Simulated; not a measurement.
**V_Cl-Be_Ac in AcCl3 (P6_3/m): charge-transition levels and formation energies**

Charge states of V_Cl-Be_Ac in AcCl3 (P6_3/m), set against the band edges. Model: a cell of 48 host atoms with 1 site emptied and Be put on another atom's site.

Method: place-levels on PBEsol runs: charge-transition levels and formation energies with image-charge correction and potential alignment at the atomic sites.

## (1) The structure

The cell holds 47 atoms: 11 Ac, 35 Cl and 1 Be. Cell: a = 13.170 Å, b = 13.170 Å, c = 8.994 Å, α = 90.0°, β = 90.0°, γ = 120.0°. It derives from AcCl3 (space group P6_3/m). Nearest the centre at fractional (0.464, 0.413, 0.625): Be29 at 1.50 Å, Cl20 at 2.86 Å, Cl44 at 2.86 Å, Cl8 at 2.91 Å, Cl32 at 2.91 Å, Ac27 at 3.80 Å, Ac3 at 3.80 Å, Cl38 at 3.81 Å.

Structure file:

```xyz
47
Lattice="11.4055 6.5849 0.0000 -11.4055 6.5849 0.0000 0.0000 0.0000 8.9940" Properties=species:S:1:pos:R:3 pbc="T T T"
Ac   -3.8018    2.1950    3.3728
Ac    3.8018    2.1950    3.3728
Ac    0.0000    8.7799    3.3728
Ac   -7.6036    4.3900    1.1243
Ac    0.0000    4.3900    1.1243
Ac    7.6036    4.3900    1.1243
Cl   -5.6104    4.5883    3.3728
Cl    1.9933    4.5883    3.3728
Cl   -1.8085   11.1733    3.3728
Cl   -2.9770    4.0204    1.1243
Cl    4.6267    4.0204    1.1243
Cl    0.8248   10.6054    1.1243
Cl    1.8085    1.9966    1.1243
Cl   -1.9933    8.5816    1.1243
Cl    5.6104    8.5816    1.1243
Cl   -0.8248    2.5645    3.3728
Cl   -4.6267    9.1495    3.3728
Cl    2.9770    9.1495    3.3728
Cl   -8.7721    6.0170    3.3728
Cl   -1.1684    6.0170    3.3728
Cl    6.4352    6.0170    3.3728
Cl   -6.4352    7.1529    1.1243
Cl    1.1684    7.1529    1.1243
Cl    8.7721    7.1529    1.1243
Ac   -3.8018    2.1950    7.8698
Ac    3.8018    2.1950    7.8698
Ac    0.0000    8.7799    7.8698
Ac   -7.6036    4.3900    5.6213
Be    0.0000    4.3900    5.6213
Ac    7.6036    4.3900    5.6213
Cl   -5.6104    4.5883    7.8698
Cl    1.9933    4.5883    7.8698
Cl   -1.8085   11.1733    7.8698
Cl   -2.9770    4.0204    5.6213
Cl    4.6267    4.0204    5.6213
Cl    0.8248   10.6054    5.6213
Cl    1.8085    1.9966    5.6213
Cl   -1.9933    8.5816    5.6213
Cl    5.6104    8.5816    5.6213
Cl   -0.8248    2.5645    7.8698
Cl   -4.6267    9.1495    7.8698
Cl    2.9770    9.1495    7.8698
Cl   -8.7721    6.0170    7.8698
Cl   -1.1684    6.0170    7.8698
Cl    6.4352    6.0170    7.8698
Cl   -6.4352    7.1529    5.6213
Cl    8.7721    7.1529    5.6213
```

Screening for the image-charge correction: ε∞ = (3.43, 3.43, 3.72), ε0 = (7.27, 7.27, 9.66), from a response run on this crystal (DFPT, PBEsol) at that run's own cell.

The cell's shortest repeat is 9.0 Å.

## (2) Charge states

Levels follow from differences of total energies between charge states, each relaxed by itself.

Each atom starts 0.08 Å or so off its site in a random direction: a symmetric start keeps its symmetry, and would miss off-centre moves and Jahn–Teller distortions. Forces are taken at one point at (¼, ¼, ¼). The cell holds 1 electron more than the neutral one, with a uniform background that keeps it neutral on the whole. The electron count is odd, so at least one spin is unpaired; this run locks the moment at 1 μB.

The sampling was tested on the host first: at the k-points planned (1x1x1 shifted 0.25 0.25 0.25) its energy lies 0.000 eV an atom from the dense-mesh value, under the bound of 0.02 eV set for this test; that bounds the host's error, not the defect's.

One of the inputs; charge, spin and start change from state to state.

Contents of qm1_M1.relax/input.yaml:

```yaml
crystal:
  lattice:
    - [11.40546705, 6.58494953, 0.0]
    - [-11.4054671, 6.58494944, 0.0]
    - [0.0, 0.0, 4.49702315]
  atoms:
    - { symbol: Ac, position: [0.0, 0.33333333, 0.75] }
    - { symbol: Ac, position: [0.33333333, 0.0, 0.75] }
    - { symbol: Ac, position: [0.66666667, 0.66666667, 0.75] }
    - { symbol: Ac, position: [0.0, 0.66666667, 0.25] }
    - { symbol: Ac, position: [0.33333333, 0.33333333, 0.25] }
    - { symbol: Ac, position: [0.66666667, 0.0, 0.25] }
    - { symbol: Cl, position: [0.10244526, 0.59434648, 0.75] }
    - { symbol: Cl, position: [0.43577859, 0.26101315, 0.75] }
    - { symbol: Cl, position: [0.76911192, 0.92767981, 0.75] }
    - { symbol: Cl, position: [0.17476544, 0.43577859, 0.25] }
    - { symbol: Cl, position: [0.50809878, 0.10244526, 0.25] }
    - { symbol: Cl, position: [0.84143211, 0.76911192, 0.25] }
    - { symbol: Cl, position: [0.23088808, 0.07232019, 0.25] }
    - { symbol: Cl, position: [0.56422141, 0.73898685, 0.25] }
    - { symbol: Cl, position: [0.89755474, 0.40565352, 0.25] }
    - { symbol: Cl, position: [0.15856789, 0.23088808, 0.75] }
    - { symbol: Cl, position: [0.49190122, 0.89755474, 0.75] }
    - { symbol: Cl, position: [0.82523456, 0.56422141, 0.75] }
    - { symbol: Cl, position: [0.07232019, 0.84143211, 0.75] }
    - { symbol: Cl, position: [0.40565352, 0.50809878, 0.75] }
    - { symbol: Cl, position: [0.73898685, 0.17476544, 0.75] }
    - { symbol: Cl, position: [0.26101315, 0.82523456, 0.25] }
    - { symbol: Cl, position: [0.59434648, 0.49190122, 0.25] }
    - { symbol: Cl, position: [0.92767981, 0.15856789, 0.25] }
  supercell: [1, 1, 2]
  defects: [{ vacancy: 46 }, { substitution: { at: 28, symbol: Be } }]
total_charge: -1
basis:
  ecutwfc: 420
  xc_grid: 2
hamiltonian:
  xc: pbesol
kpoints:
  mp_grid: { grid: [1, 1, 1], shift: [0.25, 0.25, 0.25] }
magnetization:
  spin_polarized: true
  initial_magnetization: 1
  spin_locking: { lock_magnetization: hard }
scf:
  occupations: { method: fixed }
  max_iter: 60
output:
  forces: true
  charged_corrections:
    epsilon: [3.43, 3.43, 3.72]
    static_epsilon: [7.27, 7.27, 9.66]
    defect_position: [0.46384, 0.412617, 0.625]
relax:
  f_tol: 0.02
  max_steps: 80
  random_displacement: { amplitude: 0.08, seed: 6676 }
checkpoint:
  write: "../qm1_M1.relax.run"
  compress: false
  write_wavefunctions: true
  write_every: 100000
```

On the command line:

```
$ dft run input.yaml --threads 4 --pin off --max-ram 7536MiB --backend cpu --events-out ev --progress --plain --runs-dir out
```

The run of this state that the levels use, under PBEsol:

Contents of qm1_M1.point/input.yaml:

```yaml
crystal:
  checkpoint: "../qm1_M1.relax.run"
  host: checkpoint
total_charge: -1
basis:
  ecutwfc: 420
  xc_grid: 2
hamiltonian:
  xc: pbesol
kpoints:
  mp_grid: { grid: [1, 1, 1], shift: [0.25, 0.25, 0.25] }
magnetization:
  spin_polarized: true
  initial_magnetization: 1
  spin_locking: { lock_magnetization: hard }
scf:
  occupations: { method: fermi_dirac, width: 0.01 }
  max_iter: 60
output:
  forces: true
  eigenvalues: true
  charged_corrections:
    epsilon: [3.43, 3.43, 3.72]
    static_epsilon: [7.27, 7.27, 9.66]
    defect_position: [0.46384, 0.412617, 0.625]
  eigenstates: { localisation: true }
  populations: true
  efg: {}
checkpoint:
  read: "../qm1_M1.relax.run"
  write: "../qm1_M1.point.run"
  compress: false
  write_wavefunctions: false
  write_every: 100000
```

Relaxations under PBEsol at one point at (¼, ¼, ¼); times on 4 threads of Arm Neoverse V2, shared host:

| charge | moment (μB) | occupations | outcome | steps | largest displacement against the far atoms (Å) | time |
| --- | --- | --- | --- | --- | --- | --- |
| −1 | 1 | fixed | converged | 20 | 1.90 | 12 min |
| 0 | 0 | fixed | converged | 17 | 1.99 | 4.8 min |
| 0 | 2 | fixed | not converged | - | - | 2.4 min |
| 0 | 2 | fermi-dirac | converged | 23 | 1.93 | 19 min |
| +1 | 1 | fixed | converged | 26 | 1.98 | 18 min |

Single points under PBEsol at one point at (¼, ¼, ¼); times on 4 threads of Arm Neoverse V2, shared host:

| charge | moment (μB) | occupations | outcome | time |
| --- | --- | --- | --- | --- |
| −1 | 1 | fermi-dirac | converged | 38 s |
| 0 | 0 | fermi-dirac | converged | 19 s |
| 0 | 2 | fermi-dirac | converged | 40 s |
| +1 | 1 | fermi-dirac | converged | 38 s |

Distances (Å) from the ideal centre to the nearest atoms after relaxation with PBEsol:

| charge | moment (μB) | 1. | 2. | 3. | 4. | 5. | 6. |
| --- | --- | --- | --- | --- | --- | --- | --- |
| −1 | 1 | Cl 2.63 | Be 2.76 | Cl 2.77 | Cl 3.05 | Cl 3.10 | Ac 3.77 |
| 0 | 0 | Cl 2.74 | Cl 2.77 | Cl 2.80 | Be 2.92 | Cl 3.00 | Cl 3.80 |
| 0 | 2 | Cl 2.71 | Cl 2.75 | Be 2.79 | Cl 2.98 | Cl 3.02 | Ac 3.77 |
| +1 | 1 | Cl 1.98 | Cl 2.74 | Cl 2.97 | Cl 3.13 | Be 3.40 | Cl 3.73 |

## (3) place-levels, PBEsol

A charged cell interacts with its images and the background, and its potential has another zero than the host's. place-levels removes the first by a point-charge model, screened by the static dielectric constant since the ions have relaxed around the charge, and the second by comparing potentials at atoms far from the defect.

The host is a run of the defect-free crystal in the same cutoffs, grids and k-points, so that basis and sampling errors cancel in part in the differences. Its band edges come from a run of the primitive cell that searches the zone for them. The host is run in a cell of 24 atoms on a matching mesh. Chemical potentials are energies per atom of Cl (Cl2 molecule), Ac (Fm-3m) and Be (hcp), run with the same functional and cutoff.

Contents of levels.point.yaml:

```yaml
host:
  run: host.point.run
  levels_from: { run: edges.point.run }
states: [qm1_M1.point.run, q0.point.run, q0_M2.point.run, qp1_M1.point.run]
geometry_from:
  qm1_M1.point.run: qm1_M1.relax.run
  q0.point.run: q0.relax.run
  q0_M2.point.run: q0_M2.relax_smeared.run
  qp1_M1.point.run: qp1_M1.relax.run
  host.point.run: host.relax.run
chemical_potentials:
  Cl:
    energy: -1060.711994
    dataset: "<sha256 of the dataset>"
  Ac:
    energy: -15858.34935
    dataset: <sha256 of the dataset>
  Be:
    energy: -90.352386
    dataset: <sha256 of the dataset>
epsilon: [3.43, 3.43, 3.72]
static_epsilon: [7.27, 7.27, 9.66]
vertical:
  - { from: qm1_M1.point.run, to: qm1_M1.point_neutral.run }
  - { from: qp1_M1.point.run, to: qp1_M1.point_neutral.run }
```

On the command line:

```
$ dft place-levels levels.point.yaml -- --threads 4 --pin off --max-ram 7536MiB
```

Numbers of over 12 decimals in the logs are rounded to 6 here.

The program printed:

```text
[... repeated set-up lines and file paths are left out, and long positions are rounded to six places ...]
(+1/0) 0.098 eV above the valence edge, 4.844 eV under the conduction edge
(0/-1) 4.809 eV above the valence edge, 0.134 eV under the conduction edge
formation energy of charge +1: +8.099 eV with the Fermi level at the valence edge
formation energy of charge 0: +8.197 eV with the Fermi level at the valence edge
formation energy of charge -1: +13.006 eV with the Fermi level at the valence edge
vertical -1 to 0: no energy, since no alignment is typed
  the change from vertical[0].from (qm1_M1.point.run) to vertical[0].to (qm1_M1.point_neutral.run): by its potential at epsilon [3.43, 3.43, 3.72] it stands at 0.657 0.626 0.614, with an rms radius of about 1.4 Å (0.5 0.5 1.2 Å across the planes of the cell's [...]
vertical +1 to 0: no energy, since no alignment is typed
  the change from vertical[1].from (qp1_M1.point.run) to vertical[1].to (qp1_M1.point_neutral.run): by its potential at epsilon [3.43, 3.43, 3.72] it stands at 0.461 0.340 0.886, with an rms radius of about 1.9 Å (0.0 1.9 0.0 Å across the planes of the cell's [...]
  edges by pbesol of host.levels_from (edges.point.run), its mesh sampled to repeats of 26.98 Å (the valence edge +0.082 eV and the conduction edge -0.323 eV from those of the host's own run), gap 4.943 eV; the host is sampled to repeats of 15.95 Å
  the defect's cells are sampled to repeats of 15.95 Å, like sampling
  charge +1: -211777.8979 eV with its correction of -0.476 eV, at epsilon [7.27, 7.27, 9.66], aligned at sites: -0.6932 eV, mean over 34 atomic sites at or beyond 4.50 Å from the defect at [0.4638, 0.4126, 0.6250], with +0.015668 for the charge's moments and [...]
  charge 0: +0.000 eV for its dipole among its images, +0.261 omitted
  charge -1: -211763.2503 eV with its correction of +0.820 eV, at epsilon [7.27, 7.27, 9.66], aligned at sites: -0.6034 eV, mean over 34 atomic sites at or beyond 4.50 Å from the defect at [0.4638, 0.4126, 0.6250], with -0.012782 for the charge's moments and [...]
  charge 0: states[2] (q0_M2.point.run) stands 4.359 eV higher, with a moment of 2.00 μB against 0.00
  states[2] (q0_M2.point.run): levels filled in part (TS 0.002 eV): its energy is of no whole electron's
  of states[3] (qp1_M1.point.run): its alignment with the host at atomic sites is doubtful: a part of the defect, Be at [0.1797, 0.1927, 0.6243], stands 3.40 Å off the defect's place or the host's site by it, at or past 2.68 Å (0.6 of the 4.50 Å from which on [...]
  of states[1] (q0.point.run): its alignment with the host at atomic sites is doubtful: a part of the defect, Be at [0.2726, 0.2050, 0.4838], stands 2.92 Å off the defect's place or the host's site by it, at or past 2.68 Å (0.6 of the 4.50 Å from which on the [...]
  of states[0] (qm1_M1.point.run): its alignment with the host at atomic sites is doubtful: a part of the defect, Be at [0.2659, 0.3913, 0.4899], stands 2.76 Å off the defect's place or the host's site by it, at or past 2.68 Å (0.6 of the 4.50 Å from which on [...]
  of states[2] (q0_M2.point.run): its alignment with the host at atomic sites is doubtful: a part of the defect, Be at [0.2637, 0.3925, 0.7599], stands 2.79 Å off the defect's place or the host's site by it, at or past 2.68 Å (0.6 of the 4.50 Å from which on [...]
  of vertical[0].from (qm1_M1.point.run): stability_check_not_made
  of vertical[1].from (qp1_M1.point.run): stability_check_not_made
```

It took 0.29 s on 4 threads of Arm Neoverse V2, shared host.

Levels between the charges placed, in eV above the valence top:

|  | gap (eV) | (+1/0) | (0/−1) |
| --- | --- | --- | --- |
| PBEsol | 4.94 | 0.10 | 4.81 |

Corrections by state:

| charge | moment (μB) | image terms and alignment (eV) | band filling (eV) | ε used | over the lowest of its charge, as the program ranks them, band filling apart (eV) |
| --- | --- | --- | --- | --- | --- |
| +1 | 1.0 | -0.476 | - | principal values (7.27, 7.27, 9.66) | 0.000 |
| 0 | 0.0 | 0.000 | - | - | 0.000 |
| −1 | 1.0 | 0.820 | - | principal values (7.27, 7.27, 9.66) | 0.000 |
| 0 | 2.0 | 0.000 | - | - | 4.359 |

The charged structures listed were also run neutral, and place-levels reads from each pair, by the potential or the spins, how wide the charge is by which they differ; that can be the carrier of either run.

| charge | rms radius (Å) | spread where it is widest against the cell (Å) | wide from (Å) | reading |
| --- | --- | --- | --- | --- |
| +1 | 1.9 | 1.90 | 1.98 | narrow |
| −1 | 1.4 | 1.24 | 1.56 | narrow |

The neutral runs of these pairs need not share the spin of the lowest neutral state, and very wide values only mean spread over the cell.

From the program's caveats on the states, each cut to its opening words:

- charge +1 (1 μB): its alignment with the host at atomic sites is doubtful: a part of the defect, Be at [0.1797, 0.1927, 0.6243], stands 3.40 Å off the defect's place or the [...]
- charge +1 (1 μB), −1 (1 μB), 0 (2 μB): flagged: stability check not made
- charge 0: its alignment with the host at atomic sites is doubtful: a part of the defect, Be at [0.2726, 0.2050, 0.4838], stands 2.92 Å off the defect's place or the [...]
- charge 0: its alignment with the host at atomic sites is doubtful: the mean over the far sites moves by +0.0610 eV from their farther parts to their nearer, more than [...]
- charge 0: the far atoms show a dipole or second moment of the defect's charge, for which the correction takes or leaves out 0.261 eV: further moments aren't read, and [...]
- charge −1 (1 μB): its alignment with the host at atomic sites is doubtful: a part of the defect, Be at [0.2659, 0.3913, 0.4899], stands 2.76 Å off the defect's place or the [...]
- charge 0 (2 μB): its alignment with the host at atomic sites is doubtful: a part of the defect, Be at [0.2637, 0.3925, 0.7599], stands 2.79 Å off the defect's place or the [...]
- charge 0 (2 μB): its moments are held at its close (magnetization.spin_locking), by a field of 2.186 eV a Bohr magneton, and its energy and levels are of the state that this [...]

Chemical potentials of the elements' reference phases, run alike. Formation energy by charge state (elemental references; gap 4.94 eV):

| charge | at valence top (eV) | at conduction bottom (eV) | correction included (eV) |
| --- | --- | --- | --- |
| +1 | 8.10 | 13.04 | -0.48 |
| 0 | 8.20 | 8.20 | 0.00 |
| −1 | 13.01 | 8.06 | 0.82 |

Fermi level (eV), lowest formation energy (eV) and a bar from the least value:
```
     0.00       8.10 ########
     0.45       8.20 ##############################
     0.90       8.20 ##############################
     1.35       8.20 ##############################
     1.80       8.20 ##############################
     2.24       8.20 ##############################
     2.70       8.20 ##############################
     3.15       8.20 ##############################
     3.60       8.20 ##############################
     4.04       8.20 ##############################
     4.49       8.20 ##############################
     4.94       8.06
```

## (4) Another choice

In this try the input is made faulty on purpose, to show what that does.

Another version of the file is tried.

levels.try0.yaml, as its differences from levels.point.yaml of step 3:

```diff
@@ -11,11 +11,5 @@
 chemical_potentials:
-  Cl:
-    energy: -1060.711994
-    dataset: "<sha256 of the dataset>"
-  Ac:
-    energy: -15858.34935
-    dataset: <sha256 of the dataset>
-  Be:
-    energy: -90.352386
-    dataset: <sha256 of the dataset>
+  Cl: -1060.711994
+  Ac: -15858.34935
+  Be: -90.352386
 epsilon: [3.43, 3.43, 3.72]
```

On the command line:

```
$ dft place-levels levels.try0.yaml -- --threads 4 --pin off --max-ram 7536MiB
```

The program printed:

```text
Error: YAML parse error: error: line 12 column 3: chemical_potentials.Be: expected a mapping of `energy` and `dataset` (the content sha256 that the runs behind the energy print of the element's pseudopotential file), got a number
  --> <input>:12:3
   |
10 |   host.point.run: host.relax.run
11 | chemical_potentials:
12 |   Cl: -1060.711994
   |   ^ chemical_potentials.Be: expected a mapping of `energy` and `dataset` (the content sha256 that the runs behind the energy print of the element's pseudopotential file), got a number
13 |   Ac: -15858.34935
14 |   Be: -90.352386
   |
```

Wall time 0.01 s (4 threads).

The change: chemical potentials as bare numbers.

No levels were formed: the file was rejected.

## (5) Results

| Property | Result |
| --- | --- |
| gap of the host | 4.94 eV (PBEsol) |
| level (plus 1/0) | 0.10 eV above the valence top |
| level (0/minus 1) | 4.81 eV above the valence top |
| lowest of the charges placed, just above the valence top (0.02 eV) | +1 |
| lowest of the charges placed, just below the conduction bottom (0.02 eV) | −1 |
| lowest formation energy at mid-gap of the charges run, elemental references | 8.20 eV |

In words: Of the charges placed (−1, 0 and +1), the lowest changes at 0.10 eV (+1/0) and 4.81 eV (0/−1) above the valence top, in a gap of 4.94 eV. (+1/0) and (0/−1) lie nearer to a band edge than the share of the finite-size correction in them (0.48 and 0.82 eV), and that correction holds for a localised charge alone. (+1/0) and (0/−1) lie 0.10 and 0.13 eV from a band edge, less than the doubt on such levels. Charges above +1 and below −1 were not placed, so these runs say nothing of levels that involve them. States placed: +1 at 1 μB; 0 at 0 μB and 2 μB; −1 at 1 μB. Other spin states or structures, where not listed, weren't placed. Be is taken at its element; compounds, which aren't counted here, bound the chemical potentials and would shift these formation energies. The program doubts the alignment of potentials for at least one state, a sign that the cell is small. Keep in mind: one k-point off the zone centre stands for the whole zone; the images are only 9.0 Å apart; PBEsol makes the gap too small and tends to spread out bound carriers; where a gas molecule sets a chemical potential or the host's formation energy, its binding is uncorrected; spin–orbit coupling, which can matter with heavy atoms, is left out.

[Logs are printed without paths, hosts, clocks, repeated set-up lines and the standing remarks that a program may print on its own settings, such as how far it seeks lower states.]

[Hosts, paths, dates, database ids (printed as entryN), source tags and the programs' standing remarks are cut or masked in the printed files.]

[Where a table of states has a column of steps, it counts the stored structures, which are thinned; the runs took as many ionic steps or more.]

[A defect's name tells the site on which it was built; relaxed atoms can leave that site.]

[For some hosts the program warned that the k-mesh of the response run may be too coarse for force constants and the static dielectric constant; such warnings are not shown here.]
